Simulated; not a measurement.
# Bands by layer and vacuum level of the (111) face of bcc Rb (12-atom slab), part 2 of 2

Wanted: the bands by layer, the work function or ionisation potential, and valence spectra of the (111) face of bcc Rb (12-atom slab).

DFT, PBEsol, plane-wave PAW, default files, scalar-relativistic.

So far, work function, upper face (eV): step 3 (relaxation) 2.12.

The database entry behind the starting cell lists a temperature near 78 K, so it need not match the best structure at ambient conditions.

### Step 4. Bands by layer (continued)

This run's widths, added to any smearing of the DOS itself: Gaussian 0.6 eV, Lorentzian 0.1 eV plus 0.05 an eV of depth. Table of intensity by binding energy, zero at the Fermi level; values in % of the maximum within 13 eV:

```csv
binding energy (eV),21.2 eV,40.8 eV,60 eV,1486.7 eV,8047.8 eV
-1,1.56,0.115,0.191,0.141,0.227
0,65.2,0.482,2.38,0.907,2.58
1,72.7,0.574,2.87,1.10,3.17
2,14.8,0.254,0.728,0.390,0.883
3,0.964,0.212,0.281,0.239,0.327
4,0.375,0.256,0.311,0.280,0.356
5,0.206,0.322,0.375,0.345,0.422
6,0.131,0.419,0.473,0.442,0.523
7,0.0911,0.567,0.625,0.591,0.678
8,0.0670,0.813,0.876,0.837,0.931
9,0.0514,1.26,1.33,1.29,1.39
10,0.0407,2.23,2.31,2.27,2.38
11,0.0330,5.01,5.09,5.12,5.24
12,-,20.3,20.3,21.5,21.6
13,-,101,101,100,100
14,-,27.5,27.5,23.4,23.3
15,-,5.88,6.02,5.39,5.56
16,-,2.48,2.64,2.39,2.62
17,-,1.37,1.56,1.40,1.68
18,-,0.873,1.10,0.963,1.30
19,-,0.608,0.878,0.748,1.16
20,-,0.452,0.786,0.644,1.16
21,-,0.354,0.776,0.610,1.26
22,-,0.290,0.842,0.635,1.49
23,-,0.251,1.00,0.729,1.89
24,-,0.232,1.31,0.927,2.60
25,-,0.236,1.91,1.33,3.95
26,-,0.282,3.22,2.22,6.86
27,-,0.447,6.78,4.70,14.9
28,-,1.10,19.9,14.0,44.7
29,-,2.21,41.7,27.6,87.9
```

Maxima picked by a test of local sharpness, so broad peaks and shoulders can be missing; peaks within 0.45 eV of a curve's cut are left out. Valence peaks, by row:

```csv
photon energy (eV),binding energy (eV),height (% of the maximum within 13 eV),main shell,its share (%)
21.2,0.4,100,Rb 5s,88.03
40.8,13.05,102.5,Rb 4p,99.99
60,29,41.84,Rb 4s,99.76
60,13.05,102.5,Rb 4p,99.84
1487,28.9,27.8,Rb 4s,99.69
1487,13,100.6,Rb 4p,99.91
8048,28.9,88.77,Rb 4s,99.89
8048,13,100.5,Rb 4p,99.7
8048,0.45,4.044,Rb 5s,94.48
```

The planar mean, electrostatic potential oscillates, so the rows of the table below give means over windows of 1.55 Å about each position, cut where the curve ends. Its maxima inside the range that stand out by 2 % of the span (Å: eV): 9.0: -1.04, 10.4: -1.11, 12.1: 0.276, 13.7: -0.654, 15.3: -0.279, 16.9: -0.231, 18.4: -0.279, 20.1: -0.654, 21.7: 0.276, 23.4: -1.11, 24.8: -1.04. Its minima: 8.3: -2.79, 9.7: -3.04, 11.1: -2.77, 13.0: -2.68, 14.5: -2.76, 16.1: -2.70, 17.7: -2.70, 19.3: -2.76, 20.8: -2.68, 22.7: -2.77, 24.1: -3.04, 25.5: -2.79.

From the Fermi level. Planar mean, electrostatic potential against z; means over each step:

```csv
z (Å),"planar mean, electrostatic potential (eV)"
0.78,2.12
2.33,2.12
3.88,2.11
5.43,2.06
6.98,1.39
8.53,-1.78
10.08,-2.09
11.63,-1.14
13.18,-1.59
14.73,-1.55
16.28,-1.51
17.83,-1.52
19.38,-1.63
20.93,-1.44
22.48,-1.47
24.03,-2.00
25.58,-1.45
27.13,1.69
28.68,2.08
30.23,2.12
31.78,2.12
33.33,2.12
```

Window up to 3.7 eV. Shell moments, by row:

```csv
element,shell,occupied states an atom,centre of occupied part (eV),rms width of occupied part (eV),centre up to the window's top (eV),rms width up to the window's top (eV)
Rb,4s,1.991,-28.92,0.1771,-28.92,0.1771
Rb,5s,0.9839,-1.206,3.11,-0.2286,2.52
Rb,4p,5.983,-13.01,0.1814,-13.01,0.1814
Rb,5p*,0.04219,-0.4469,0.4159,2.334,0.9182
```

Recipe: projected DOS times atomic cross section and asymmetry factor (linear light, 0° from the polarisation), occupied states only, Fermi edge at 77 K, a Lorentzian width of 0.1 eV growing by 0.05 eV per eV of binding energy, and a resolution of 0.6 eV. Each atom is damped by exp[−depth/(λ cos θ)], θ = 0° from the normal, λ from the universal curve. Curves are cut 10 eV under the photon energy, above any shell that the free atom's threshold puts out of reach, or at the lower edge of the window: 11.2 eV at 21.2 eV, 30 eV at 40.8 eV, 30 eV at 60 eV, 30 eV at 1486.7 eV and 30 eV at 8047.8 eV. A star in tables and legends marks shells that hold the states left over by the projection (0.3 % of the filled ones), a stand-in for orbitals that the files don't project on. Matrix elements of the solid and inelastic losses aren't modelled, nor non-dipole terms, which matter above 3 keV.

Share of each shell in the spectrum's area (%), by photon energy:

```csv
shell,21.2 eV,40.8 eV,60 eV,1486.7 eV,8047.8 eV
Rb 4s,0.0,2.6,33.5,26.3,52.7
Rb 5s,90.2,0.5,2.2,0.9,1.8
Rb 4p,0.0,96.9,64.3,72.8,45.5
Rb 5p*,9.8,0.0,0.0,0.0,0.0
```

Regions along c: top from 23.4 to 29.5 Å, middle from 14.8 to 19.0 Å.

States with weight above 0.08 nearest the zero at K of the zone, within the window kept, -2.0 to 4.0 eV (levels that the program groups as degenerate share a row):

```csv
E (eV),"weight, total","weight, top","weight, middle"
-0.72,1.00,0.06,0.35
-0.72,2.00,0.14,0.67
-0.50,1.00,0.17,0.04
-0.48,2.00,0.34,0.12
-0.11,1.00,0.24,0.30
-0.10,2.00,0.46,0.59
0.34,1.00,0.21,0.17
0.38,2.00,0.45,0.31
0.90,2.00,0.52,0.29
1.02,1.00,0.23,0.18
```

States with weight above 0.08 nearest the zero at Γ of the zone, within the window kept, -2.0 to 4.0 eV (levels that the program groups as degenerate share a row):

```csv
E (eV),"weight, total","weight, top","weight, middle"
-1.26,1.00,0.25,0.30
-0.67,1.00,0.24,0.13
-0.02,1.00,0.22,0.18
0.58,1.00,0.24,0.16
1.09,1.00,0.22,0.13
1.09,2.00,0.18,0.49
1.12,2.00,0.25,0.42
1.13,2.00,0.12,0.34
1.20,2.00,0.05,0.71
1.22,2.00,0.30,0.64
```

The largest force component on a free atom is 0.003 eV/Å, so the atoms are at rest for these settings too. At the Fermi level the DOS is 12.92 states/eV a cell, and on the broadened curves Rb 5s holds 90 % of the total there.

### Step 5. Summary of results

```
work function : 2.12 eV
```

In words: The Fermi level of the (111) face of bcc Rb (12-atom slab) lies 2.12 eV below the vacuum. Only the strongest levels a point were stored, too few to count surface states. At 21.2 eV the valence spectrum has its highest listed peak within 10.8 eV at 0.4 eV (Rb 5s). The shell named is the one with most of the intensity, cross sections included, not always the one with most states there. In the main run, from 1486.7 eV towards hard X-rays the Rb 4s share grows by 26 points, as its cross section falls more slowly with photon energy than those of the shells it gains on.

Measured cost of the runs behind these results (PBEsol, Rb, cutoff 420 eV), all on 4 threads of Arm Neoverse V2, shared host:

| run | atoms | k-mesh | wall time |
| --- | --- | --- | --- |
| SCF | 1 | 6×6×6 | 0.35 s |
| relaxation of atoms | 12 | 6×6×1 | 52 s |
| SCF, states at listed k-points, fields at the nuclei and DOS | 12 | 6×6×1 | 2.8 min |

[Logs are printed without paths, hosts, clocks, repeated set-up lines and the standing remarks that a program may print on its own settings, such as how far it seeks lower states.]

[Hosts, paths, dates, database ids (printed as entryN), source tags and the programs' standing remarks are cut or masked in the printed files.]

[Maps of the electrostatic potential energy from the program leave out the sawtooth potential of an applied field or a dipole correction, so their vacuum need not be flat; work functions include it.]
